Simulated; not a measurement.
**V_B-H1 (0) in a 64-atom cell of BP (F-43m)**

One charge state (0) of a complex in BP (F-43m), run in a cell of 64 host atoms with 1 B taken out and 1 H put in.

Calculated with an electronic-structure code; plane-wave PAW DFT, r2SCAN; relaxation and single points of a defect supercell.

**1. Starting point**

The cell holds 64 atoms: 31 B, 32 P and 1 H. Its edges and angles: a = 9.073 Å, b = 9.073 Å, c = 9.073 Å, α = 90.0°, β = 90.0°, γ = 90.0°. It derives from BP (space group F-43m). Nearest the centre at fractional (0.500, 0.500, 0.500): H64 at 0.53 Å, P8 at 1.96 Å, P46 at 1.96 Å, P31 at 1.96 Å, P53 at 1.96 Å, B27 at 3.21 Å, B19 at 3.21 Å, B12 at 3.21 Å.

Coordinates:

```xyz
64
Lattice="9.0731 0.0000 0.0000 0.0000 0.0000 -9.0731 0.0000 9.0731 0.0000" Properties=species:S:1:pos:R:3 pbc="T T T"
B     0.0000    0.0000    0.0000
B     0.0000    2.2683   -2.2683
B     2.2683    2.2683    0.0000
B     2.2683    0.0000   -2.2683
P     1.1341    3.4024   -1.1341
P     1.1341    1.1341   -3.4024
P     3.4024    1.1341   -1.1341
P     3.4024    3.4024   -3.4024
B     0.0000    4.5365    0.0000
B     0.0000    6.8048   -2.2683
B     2.2683    6.8048    0.0000
B     2.2683    4.5365   -2.2683
P     1.1341    7.9389   -1.1341
P     1.1341    5.6707   -3.4024
P     3.4024    5.6707   -1.1341
P     3.4024    7.9389   -3.4024
B     0.0000    0.0000   -4.5365
B     0.0000    2.2683   -6.8048
B     2.2683    2.2683   -4.5365
B     2.2683    0.0000   -6.8048
P     1.1341    3.4024   -5.6707
P     1.1341    1.1341   -7.9389
P     3.4024    1.1341   -5.6707
P     3.4024    3.4024   -7.9389
B     0.0000    4.5365   -4.5365
B     0.0000    6.8048   -6.8048
B     2.2683    6.8048   -4.5365
B     2.2683    4.5365   -6.8048
P     1.1341    7.9389   -5.6707
P     1.1341    5.6707   -7.9389
P     3.4024    5.6707   -5.6707
P     3.4024    7.9389   -7.9389
B     4.5365    0.0000    0.0000
B     4.5365    2.2683   -2.2683
B     6.8048    2.2683    0.0000
B     6.8048    0.0000   -2.2683
P     5.6707    3.4024   -1.1341
P     5.6707    1.1341   -3.4024
P     7.9389    1.1341   -1.1341
P     7.9389    3.4024   -3.4024
B     4.5365    4.5365    0.0000
B     4.5365    6.8048   -2.2683
B     6.8048    6.8048    0.0000
B     6.8048    4.5365   -2.2683
P     5.6707    7.9389   -1.1341
P     5.6707    5.6707   -3.4024
P     7.9389    5.6707   -1.1341
P     7.9389    7.9389   -3.4024
B     4.5365    0.0000   -4.5365
B     4.5365    2.2683   -6.8048
B     6.8048    2.2683   -4.5365
B     6.8048    0.0000   -6.8048
P     5.6707    3.4024   -5.6707
P     5.6707    1.1341   -7.9389
P     7.9389    1.1341   -5.6707
P     7.9389    3.4024   -7.9389
B     4.5365    6.8048   -6.8048
B     6.8048    6.8048   -4.5365
B     6.8048    4.5365   -6.8048
P     5.6707    7.9389   -5.6707
P     5.6707    5.6707   -7.9389
P     7.9389    5.6707   -5.6707
P     7.9389    7.9389   -7.9389
H     4.2310    4.2310   -4.2310
```

Screening for the image-charge correction: ε∞ = 9.31, ε0 = 9.42, computed on the host (DFPT, PBEsol, on the r2SCAN cell), and a cell off the functional's own equilibrium shifts the ionic part.

The cell's shortest repeat is 9.1 Å.

The total moment is held at 2 μB.

**2. Relaxing the atoms, r2SCAN**

Random displacements of about 0.05 Å break the site symmetry at the start, so that the relaxation can reach a distorted minimum if there is one. Forces are taken at the zone centre alone. The moment is locked at 2 μB to get this spin state; other moments, where tried, are runs of their own.

Input file q0_M2.relax_smeared/input.yaml:

```yaml
crystal:
  lattice:
    - [4.53654177, 0.0, 0.0]
    - [0.0, 0.0, -4.53654177]
    - [0.0, 4.53654177, 0.0]
  atoms:
    - { symbol: B, position: [0.0, 0.0, 0.0] }
    - { symbol: B, position: [0.0, 0.5, 0.5] }
    - { symbol: B, position: [0.5, 0.0, 0.5] }
    - { symbol: B, position: [0.5, 0.5, 0.0] }
    - { symbol: P, position: [0.25, 0.25, 0.75] }
    - { symbol: P, position: [0.25, 0.75, 0.25] }
    - { symbol: P, position: [0.75, 0.25, 0.25] }
    - { symbol: P, position: [0.75, 0.75, 0.75] }
  supercell: [2, 2, 2]
  defects:
    - { vacancy: 56 }
    - { interstitial: { symbol: H, position: [0.466325, 0.466325, 0.466325] } }
basis:
  ecutwfc: 500
  xc_grid: 2
hamiltonian:
  xc: r2scan
kpoints:
  mp_grid: { grid: [1, 1, 1] }
magnetization:
  spin_polarized: true
  initial_magnetization: 2
  spin_locking: { lock_magnetization: hard }
scf:
  occupations: { method: fermi_dirac, width: 0.01 }
  max_iter: 100
output:
  forces: true
  charged_corrections:
    epsilon: 9.31
    static_epsilon: 9.42
    defect_position: [0.5, 0.5, 0.5]
relax:
  f_tol: 0.01
  max_steps: 80
  random_displacement: { amplitude: 0.05, seed: 3308 }
checkpoint:
  write: "../q0_M2.relax_smeared.run"
  compress: false
  write_wavefunctions: true
  write_every: 100000
```

The run is started by

```sh
> dft run input.yaml --threads 4 --pin off --max-ram 9420MiB --backend cpu --events-out ev --progress --plain --runs-dir out
```

Numbers of over 12 decimals in the logs are rounded to 6 here.

What it wrote:

```text
[... repeated set-up lines and file paths are left out, and long positions are rounded to six places ...]
Warning: This run holds its total moment fixed (magnetization.spin_locking.lock_magnetization: hard) and mixes its density by anderson or broyden (scf.mixing.algorithm, typed or taken by auto). [...]
Engine: dft, aarch64-unknown-linux-gnu
Pseudopotentials: kind: paw
Pseudopotential: B, paw, valence charge 3, recommended cutoff 500 eV (meta_gga), B.paw
Pseudopotential: P, paw, valence charge 5, recommended cutoff 500 eV (meta_gga), P.paw
Pseudopotential: H, paw, valence charge 1, recommended cutoff 500 eV (meta_gga), H.paw
Functional definition: r2SCAN
  parameter k0 = 0.174
  parameter k1 = 0.065
  parameter a1 = 4.9479
  exchange = r2scan_x(k0 = k0, k1 = k1, a1 = a1)
  correlation = r2scan_c
Crystal: 64 atoms, lattice volume = 746.904 Å³
Basis set: ecut = 500 eV, 18949 PW (Γ), exchange–correlation on 144×144×144 points (8 copies of the dense FFT grid, shifted against one another)
Bands: 192, of which v1, the nominal top of the filled ones, is band 127 counted from 1 (126 counted from 0)
Symmetry: 1 space group operations
k-points: 1
Non-local potential: B, projectors of the file, l = 0: 2, l = 1: 2, l = 2: 1
Non-local potential: P, projectors of the file, l = 0: 2, l = 1: 2, l = 2: 2
Non-local potential: H, projectors of the file, l = 0: 2, l = 1: 1
PAW form: soft (Blöchl's): semilocal exchange-correlation on the pseudo side does not see the compensation charge
PAW frozen core: B, regenerated for the run's functional (the file was generated under x = pbe(κ = 0.804, μ = 0.219515), c = pbe(β = 0.066725))
PAW frozen core: P, regenerated for the run's functional (the file was generated under x = pbe(κ = 0.804, μ = 0.219515), c = pbe(β = 0.066725))
PAW one-centre angular grid: B, 302 points (default); XC on 160 Gauss nodes
PAW one-centre angular grid: P, 302 points (default); XC on 160 Gauss nodes
PAW one-centre angular grid: H, 302 points (default); XC on 160 Gauss nodes
Initial density: superposition of atomic densities (chi_scale 0.1, normalization cell)
Starting moments: Σ|m| = 2 μB on 64 of 64 sites
Initial wavefunctions: pseudopotential atomic-orbital guess
Functional: x = r2scan, c = r2scan; τ floored in thin density (d = 2e-4 eV/Å³)
SCF iter   1: F=—  HF=-29193.827874 eV  |F-HF|=—  |Δ(HF+E_count)|=         —  Δρ=4.40e-2 (↑4.40e-2 ↓4.39e-2)  dr2=6.03e1  dr2_τ=1.69e0  dr2_m=1.20e-1  M=2.000 μB ∫|m|=2.013 μB  β_m=1.20  ethr=3.10e-3  ⟨swp⟩=7.0  Hψ=1954  notcnv=0  defer=47
preconditioner: auto → Resta (q_TF=auto, 2.279 Å⁻¹)  ε∞=4.5  [insulator: Δε(μ)=0.605 eV  Ē_g=11.593 eV  σ=0.010 eV  W_gap=1.00  n_scr=146 (ndim 8)  ℏωp=21.7 eV  f_vac=0.000  D(μ)=0.00/eV (n_scr^D=0)  ε∞_Penn≈4.5]
spin=Collinear: Resta preconditioning applied to the charge; magnetization (m = ρ↑ − ρ↓) channel mixes plain (no charge-response kernel on spin).
SCF iter   2: F=—  HF=-29185.427141 eV  |F-HF|=—  |Δ(HF+E_count)|=    8.40e0  Δρ=3.03e-2 (↑3.03e-2 ↓3.03e-2)  dr2=2.73e1  dr2_τ=4.96e-2  dr2_m=2.60e-3  M=2.000 μB ∫|m|=2.217 μB  β_m=1.20  ethr=3.10e-3  ⟨swp⟩=2.5  Hψ=667  notcnv=0  defer=117  κ⁻¹=1.0e0(r=1)
SCF iter   3: F=—  HF=-29181.223430 eV  |F-HF|=—  |Δ(HF+E_count)|=    4.20e0  Δρ=1.06e-2 (↑1.06e-2 ↓1.06e-2)  dr2=3.07e0  dr2_τ=1.16e-2  dr2_m=5.61e-3  M=2.000 μB ∫|m|=2.332 μB  β_m=1.20  ethr=3.10e-3  ⟨swp⟩=2.0  Hψ=534  notcnv=0  defer=117  κ⁻¹=5.7e-2(r=2)
SCF iter   4: F=—  HF=-29181.195855 eV  |F-HF|=—  |Δ(HF+E_count)|=   2.76e-2  Δρ=5.53e-3 (↑5.45e-3 ↓5.53e-3)  dr2=9.65e-1  dr2_τ=2.26e-3  dr2_m=6.20e-4  M=2.000 μB ∫|m|=2.266 μB  β_m=1.20  ethr=1.21e-3  ⟨swp⟩=2.0  Hψ=455  notcnv=0  defer=117  κ⁻¹=7.6e-3(r=3)
SCF iter   5: F=—  HF=-29181.145672 eV  |F-HF|=—  |Δ(HF+E_count)|=   5.02e-2  Δρ=1.27e-3 (↑1.22e-3 ↓1.27e-3)  dr2=3.15e-2  dr2_τ=1.06e-3  dr2_m=2.47e-3  M=2.000 μB ∫|m|=2.220 μB  β_m=1.20  ethr=3.80e-4  ⟨swp⟩=2.5  Hψ=495  notcnv=0  defer=117  κ⁻¹=5.0e-4(r=4)
SCF iter   6: F=—  HF=-29181.154211 eV  |F-HF|=—  |Δ(HF+E_count)|=   8.54e-3  Δρ=8.73e-4 (↑8.58e-4 ↓8.73e-4)  dr2=1.68e-2  dr2_τ=4.14e-4  dr2_m=1.93e-4  M=2.000 μB ∫|m|=2.242 μB  β_m=1.20  ethr=1.24e-5  ⟨swp⟩=3.5  Hψ=610  notcnv=0  defer=117  κ⁻¹=1.1e-4(r=5)
SCF iter   7: F=—  HF=-29181.158361 eV  |F-HF|=—  |Δ(HF+E_count)|=   4.15e-3  Δρ=3.80e-4 (↑3.63e-4 ↓3.80e-4)  dr2=1.68e-3  dr2_τ=7.29e-5  dr2_m=5.92e-5  M=2.000 μB ∫|m|=2.247 μB  β_m=1.20  ethr=6.60e-6  ⟨swp⟩=3.0  Hψ=506  notcnv=0  defer=117  κ⁻¹=2.9e-5(r=6)
SCF iter   8: F=—  HF=-29181.159888 eV  |F-HF|=—  |Δ(HF+E_count)|=   1.53e-3  Δρ=2.18e-4 (↑1.97e-4 ↓2.18e-4)  dr2=8.13e-4  dr2_τ=1.37e-5  dr2_m=2.14e-5  M=2.000 μB ∫|m|=2.247 μB  β_m=1.20  ethr=6.63e-7  ⟨swp⟩=3.0  Hψ=587  notcnv=0  defer=117  κ⁻¹=6.8e-6(r=7)
SCF iter   9: F=—  HF=-29181.160339 eV  |F-HF|=—  |Δ(HF+E_count)|=   4.51e-4  Δρ=4.20e-5 (↑4.20e-5 ↓3.55e-5)  dr2=5.47e-5  dr2_τ=6.36e-7  dr2_m=1.08e-6  M=2.000 μB ∫|m|=2.247 μB  β_m=1.20  ethr=3.20e-7  ⟨swp⟩=2.5  Hψ=513  notcnv=0  defer=117  κ⁻¹=1.0e-6(r=8)
SCF iter  10: F=—  HF=-29181.160346 eV  |F-HF|=—  |Δ(HF+E_count)|=   6.69e-6  Δρ=1.65e-5 (↑1.65e-5 ↓1.55e-5)  dr2=5.06e-6  dr2_τ=2.24e-7  dr2_m=1.70e-7  M=2.000 μB ∫|m|=2.246 μB  β_m=1.20  ethr=2.15e-8  ⟨swp⟩=2.5  Hψ=480  notcnv=0  defer=117  κ⁻¹=5.3e-7(r=8)
SCF iter  11: F=—  HF=-29181.160343 eV  |F-HF|=—  |Δ(HF+E_count)|=   3.05e-6  Δρ=8.20e-6 (↑7.76e-6 ↓8.20e-6)  dr2=1.20e-6  dr2_τ=9.25e-8  dr2_m=2.19e-8  M=2.000 μB ∫|m|=2.246 μB  β_m=1.20  ethr=9.84e-10  ⟨swp⟩=5.0  Hψ=995  notcnv=0  κ⁻¹=5.6e-7(r=8)
SCF iter  12: F=-29181.160340 eV  HF=-29181.160341 eV  |F-HF|=8.05e-7  |Δ(HF+E_count)|=   1.48e-6  Δρ=4.75e-6 (↑4.41e-6 ↓4.75e-6)  dr2=4.05e-7  dr2_τ=3.54e-8  dr2_m=3.32e-9  M=2.000 μB ∫|m|=2.246 μB  ethr=4.72e-10  ⟨swp⟩=4.0  Hψ=864  notcnv=0
SCF 1 converged in 12 iterations: F = -29181.160340 eV  dr2 = 4.05e-7
  greatest PAW one-centre occupation: 0.794 electrons in one spin orbital (limit 2), on the P atom at site 30 (counted from 0), in its partial waves of l = 0
relax step   1: F+E_penalty+E_count = -29181.16034045 eV  Δ(F+E_penalty+E_count) = +0.000e0 eV  max|allowed force component| = 1.800e0 eV/Å  Δτ_max = 0.0000 Å  (12 SCF iters, dr2 threshold 2.50e-6 eV, accepted)
[... the SCF cycles and remarks between the steps are left out from here to the last step ...]
relax step   2: F+E_penalty+E_count = -29182.92928929 eV  Δ(F+E_penalty+E_count) = -1.769e0 eV  max|allowed force component| = 9.133e-1 eV/Å  Δτ_max = 0.1978 Å  (7 SCF iters, dr2 threshold 1.00e-4 eV, accepted)
relax step   3: F+E_penalty+E_count = -29183.34634030 eV  Δ(F+E_penalty+E_count) = -4.171e-1 eV  max|allowed force component| = 5.818e-1 eV/Å  Δτ_max = 0.1144 Å  (6 SCF iters, dr2 threshold 5.21e-5 eV, accepted)
relax step   4: F+E_penalty+E_count = -29183.36564274 eV  Δ(F+E_penalty+E_count) = -1.930e-2 eV  max|allowed force component| = 1.638e-2 eV/Å  Δτ_max = 0.0379 Å  (4 SCF iters, dr2 threshold 8.71e-5 eV, accepted)
relax step   5: F+E_penalty+E_count = -29183.36565884 eV  Δ(F+E_penalty+E_count) = -1.610e-5 eV  max|allowed force component| = 1.665e-2 eV/Å  Δτ_max = 0.0000 Å  (6 SCF iters, accepted)
SCF iter   1: F=—  HF=-29183.365311 eV  |F-HF|=—  |Δ(HF+E_count)|=         —  Δρ=9.01e-5 (↑8.76e-5 ↓9.01e-5)  dr2=1.57e-4  dr2_τ=1.59e-5  dr2_m=3.49e-6  M=2.000 μB ∫|m|=2.266 μB  β_m=1.20  ethr=7.27e-7  ⟨swp⟩=5.0  Hψ=914  notcnv=0  defer=116
SCF iter   2: F=—  HF=-29183.365363 eV  |F-HF|=—  |Δ(HF+E_count)|=   5.20e-5  Δρ=6.35e-5 (↑6.33e-5 ↓6.35e-5)  dr2=7.88e-5  dr2_τ=2.83e-7  dr2_m=1.47e-7  M=2.000 μB ∫|m|=2.266 μB  β_m=1.20  ethr=6.20e-8  ⟨swp⟩=2.0  Hψ=652  notcnv=0  defer=116  κ⁻¹=1.0e0(r=1)
SCF iter   3: F=—  HF=-29183.365873 eV  |F-HF|=—  |Δ(HF+E_count)|=   5.09e-4  Δρ=3.09e-5 (↑3.09e-5 ↓3.08e-5)  dr2=1.62e-5  dr2_τ=7.34e-8  dr2_m=5.43e-8  M=2.000 μB ∫|m|=2.266 μB  β_m=1.20  ethr=3.10e-8  ⟨swp⟩=2.0  Hψ=478  notcnv=0  defer=116  κ⁻¹=2.1e-1(r=2)
SCF iter   4: F=—  HF=-29183.365874 eV  |F-HF|=—  |Δ(HF+E_count)|=   1.44e-6  Δρ=9.17e-6 (↑8.62e-6 ↓9.17e-6)  dr2=1.83e-6  dr2_τ=5.83e-9  dr2_m=3.26e-8  M=2.000 μB ∫|m|=2.266 μB  β_m=1.20  ethr=6.38e-9  ⟨swp⟩=2.0  Hψ=456  notcnv=0  defer=116  κ⁻¹=8.8e-3(r=3)
SCF iter   5: F=—  HF=-29183.365874 eV  |F-HF|=—  |Δ(HF+E_count)|=   3.91e-7  Δρ=3.72e-6 (↑3.72e-6 ↓3.31e-6)  dr2=2.26e-7  dr2_τ=3.08e-9  dr2_m=1.18e-8  M=2.000 μB ∫|m|=2.266 μB  β_m=1.20  ethr=7.20e-10  ⟨swp⟩=3.0  Hψ=522  notcnv=0  defer=116  κ⁻¹=2.9e-3(r=4)
SCF iter   6: F=—  HF=-29183.365875 eV  |F-HF|=—  |Δ(HF+E_count)|=   1.08e-7  Δρ=1.68e-6 (↑1.63e-6 ↓1.68e-6)  dr2=5.63e-8  dr2_τ=6.35e-10  dr2_m=3.02e-9  M=2.000 μB ∫|m|=2.266 μB  β_m=1.20  ethr=3.94e-11  ⟨swp⟩=5.0  Hψ=990  notcnv=0  κ⁻¹=8.6e-4(r=5)
SCF iter   7: F=-29183.365875 eV  HF=-29183.365875 eV  |F-HF|=7.05e-9  |Δ(HF+E_count)|=   3.06e-8  Δρ=1.04e-6 (↑1.01e-6 ↓1.04e-6)  dr2=2.68e-8  dr2_τ=1.55e-10  dr2_m=7.07e-11  M=2.000 μB ∫|m|=2.266 μB  ethr=2.22e-11  ⟨swp⟩=4.5  Hψ=915  notcnv=0
SCF 6 converged in 7 iterations: F = -29183.365875 eV  dr2 = 2.68e-8
relax step   6: F+E_penalty+E_count = -29183.36587461 eV  Δ(F+E_penalty+E_count) = -2.158e-4 eV  max|allowed force component| = 3.516e-3 eV/Å  Δτ_max = 0.0048 Å  (7 SCF iters, accepted)
NSCF: frozen V_eff on 1 k-points
the band table was solved once a step of the walk had ended and its energy, with any forces and stress, was formed, with the checks that follow a solve (2168 applications of the Hamiltonian). They found nothing against the state; [...]
iter 1 solved again at ethr=1.06e-11 eV; its pass at ethr=3.10e-3 eV (dr2=2.68e-8 eV) is discarded
SCF iter   1: F=—  HF=-29183.365875 eV  |F-HF|=—  |Δ(HF+E_count)|=         —  Δρ=1.04e-6 (↑1.01e-6 ↓1.04e-6)  dr2=2.68e-8  dr2_τ=1.55e-10  dr2_m=7.18e-11  M=2.000 μB ∫|m|=2.266 μB  β_m=1.20  ethr=1.06e-11  ⟨swp⟩=1.0  Hψ=1068  notcnv=0
SCF iter   2: F=-29183.365875 eV  HF=-29183.365875 eV  |F-HF|=6.16e-9  |Δ(HF+E_count)|=   5.21e-9  Δρ=7.79e-7 (↑7.68e-7 ↓7.79e-7)  dr2=1.44e-8  dr2_τ=7.65e-11  dr2_m=8.15e-12  M=2.000 μB ∫|m|=2.266 μB  ethr=1.06e-11  ⟨swp⟩=3.0  Hψ=654  notcnv=0
SCF 7 converged in 2 iterations: F = -29183.365875 eV  dr2 = 1.44e-8
NSCF: frozen V_eff on 1 k-points
the band table was solved once a step of the walk had ended and its energy, with any forces and stress, was formed, with the checks that follow a solve (1484 applications of the Hamiltonian). They found nothing against the state; [...]
SCF converged after 2 iterations
Stability not checked: this state was not tested for a lower state beside it, because the mixer in use, unlike msr1, does not test its closes by its own steps (another_mixer; see scf.mixing.algorithm and scf.lower_state_search)
Magnetization: 2.0000 μB (128.0000 up, 126.0000 down)
Absolute magnetization: 2.2724 μB (∫|ρ↑−ρ↓|, with the PAW one-centre terms)
Spin contamination: 0.0124 ħ² per cell (⟨S²⟩ above its minimum at these occupations)
Per-site moments (μB) at R_I (Å): [(0.00739619, 0.808875), (0.0043372, 0.808208), (0.00433654, 0.808213), [... 61 left out ...]
Free energy (F): -29183.365875 eV
Harris-Foulkes:  -29183.365875 eV  (|F-HF|=6.16e-9)
Internal energy: -29183.365875 eV  (E = F + TS)
E sigma→0 (E₀):  -29183.365875 eV
Fermi energy:    9.909756 (↑ 10.136460, ↓ 9.719799) eV
--- Per-component energies (eV) ---
  E_band       = 594.732116
  E_kinetic    = 3879.234584
  E_local      = -2234.879892  (includes V_loc(G=0)·N_el)
  E_nonlocal   = 1402.477347
  E_hartree    = 582.479817
  E_xc         = -2895.699021
  E_vxc        = -3435.377527  (∫ρ·V_xc dr)
  E_paw        = -20908.035408  (= ΣΔE_a)
  E_vpaw       = -338.372217  (= ΣTr[D̂ρ^β])
  E_aug_tail   = -0.000486  (compensation charges beyond the density's cutoff)
  E_vtau       = 156.690688  (kinetic-family band-sum trace: ∫τ·v_τ [+ j·A + Jᵃ·Aᵃ] dr)
  E_ewald      = -9005.464163
  E_core_change = -3.478653  (= ΣΔE_core)
  E_smearing   = -0.000000  (= −TS)
  E_closure    = 0.000000  (closes the sum)
  Σ components = -29183.365875   (vs F -29183.365875, Δ=0.00e0)
--- Forces (eV/Å), atoms counted from 1 ---
  atom   1  B      0.00029273     0.00095363    -0.00078267
  atom   2  B      0.00050050     0.00026077    -0.00194233
  [... 5 atoms left out ...]
  atom   8  P     -0.00115398     0.00054898     0.00301833
  [... 3 atoms left out ...]
  atom  12  B      0.00025007     0.00099298     0.00061746
  [... 6 atoms left out ...]
  atom  19  B      0.00226166     0.00355939    -0.00106310
  [... 7 atoms left out ...]
  atom  27  B     -0.00044866     0.00061549    -0.00012229
  [... 3 atoms left out ...]
  atom  31  P      0.00066604     0.00089122    -0.00295786
  [... 10 atoms left out ...]
  atom  42  B      0.00030990     0.00108345    -0.00065009
  [... 1 atom left out ...]
  atom  44  B      0.00059619     0.00020052    -0.00012496
  [... 1 atom left out ...]
  atom  46  P      0.00326496    -0.00080908     0.00144450
  [... 6 atoms left out ...]
  atom  53  P     -0.00195869     0.00279754     0.00304417
  [... 10 atoms left out ...]
  atom  64  H     -0.00070608     0.00208362    -0.00288530
  max |Σ_I F_I| component: 3.93e-3 eV/Å
--- Band table (eV) ---
  k-point 0 ↑: bands = ["-7.1423", "-5.6816", "-5.6301", "-5.6300", [... 184 left out ...] "16.0914", "16.1748", "16.1753", "16.3016"]
  k-point 0 ↓: bands = ["-7.1126", "-5.6676", "-5.6052", "-5.6050", [... 184 left out ...] "16.1225", "16.2476", "16.2478", "16.3354"]
--- Relaxed structure (6 steps of the walk, 6 accepted, 0 SCFs on fresh bases) ---
  F+E_penalty+E_count = -29183.36587461 eV   max|allowed force component| = 3.516e-3 eV/Å
  atoms:
    - { symbol: B, position: [0.000202, 0.000418, 0.000149] }
    - { symbol: B, position: [-0.000597, 0.250310, 0.250062] }
    [... 5 atoms left out ...]
    - { symbol: P, position: [0.364494, 0.364693, 0.364340] }
    [... 3 atoms left out ...]
    - { symbol: B, position: [0.247170, 0.247409, 0.499827] }
    [... 6 atoms left out ...]
    - { symbol: B, position: [0.247114, 0.500097, 0.247038] }
    [... 7 atoms left out ...]
    - { symbol: B, position: [0.250478, 0.500421, 0.750275] }
    [... 3 atoms left out ...]
    - { symbol: P, position: [0.371261, 0.632820, 0.632572] }
    [... 10 atoms left out ...]
    - { symbol: B, position: [0.500186, 0.250704, 0.750273] }
    [... 1 atom left out ...]
    - { symbol: B, position: [0.750271, 0.250724, 0.500143] }
    [... 1 atom left out ...]
    - { symbol: P, position: [0.632590, 0.371509, 0.632600] }
    [... 6 atoms left out ...]
    - { symbol: P, position: [0.632717, 0.632956, 0.371165] }
    [... 10 atoms left out ...]
    - { symbol: H, position: [0.452589, 0.452519, 0.452083] }
```

Wall time 83 s (4 threads of Arm Neoverse V2, shared host); peak memory 1.6 GiB.

Relaxation path:

```csv
step,energy less that of the first step (eV),largest force component (eV/Å)
1,0.0000,1.8004
2,-1.7689,0.9133
3,-2.1860,0.5818
4,-2.2053,0.0164
5,-2.2053,0.0166
6,-2.2055,0.0035
```

The atoms that moved most (Å, from the sites as typed, ahead of the random displacement, the mean shift of all atoms taken out):

| atom | dx | dy | dz | length |
| --- | --- | --- | --- | --- |
| H64 | -0.125 | -0.129 | 0.128 | 0.220 |
| P8 | -0.096 | -0.097 | 0.096 | 0.166 |
| P53 | 0.070 | -0.035 | -0.070 | 0.105 |
| P46 | 0.069 | 0.069 | 0.034 | 0.103 |
| P31 | -0.034 | 0.069 | -0.069 | 0.103 |
| B34 | -0.002 | -0.027 | 0.027 | 0.038 |
| B19 | -0.027 | -0.027 | 0.001 | 0.038 |
| B12 | -0.026 | -0.001 | 0.026 | 0.037 |

The largest force component ends at 0.0035 eV/Å, within the tolerance of 0.01 eV/Å. The energy fell by 2.21 eV, counted from the randomly displaced start.

The atoms nearest to the centre after the run:

| atom | distance (Å) |
| --- | --- |
| H64 | 0.748 |
| P46 | 2.062 |
| P31 | 2.065 |
| P53 | 2.067 |
| P8 | 2.129 |
| B44 | 3.205 |
| B42 | 3.205 |
| B27 | 3.207 |
| B51 | 3.207 |
| B28 | 3.208 |
| B50 | 3.208 |
| B58 | 3.231 |
| B57 | 3.232 |
| B59 | 3.233 |
| B12 | 3.243 |
| B34 | 3.244 |

Neighbours of the added atoms: H64: P8 1.38, P46 2.43, P53 2.43 Å.

(Part 1 of 2 ends here.)

[Logs are printed without paths, hosts, clocks, repeated set-up lines and the standing remarks that a program may print on its own settings, such as how far it seeks lower states.]

[Hosts, paths, dates, database ids (printed as entryN), source tags and the programs' standing remarks are cut or masked in the printed files.]

[A defect's name tells the site on which it was built; relaxed atoms can leave that site.]

[For some hosts the program warned that the k-mesh of the response run may be too coarse for force constants and the static dielectric constant; such warnings are not shown here.]
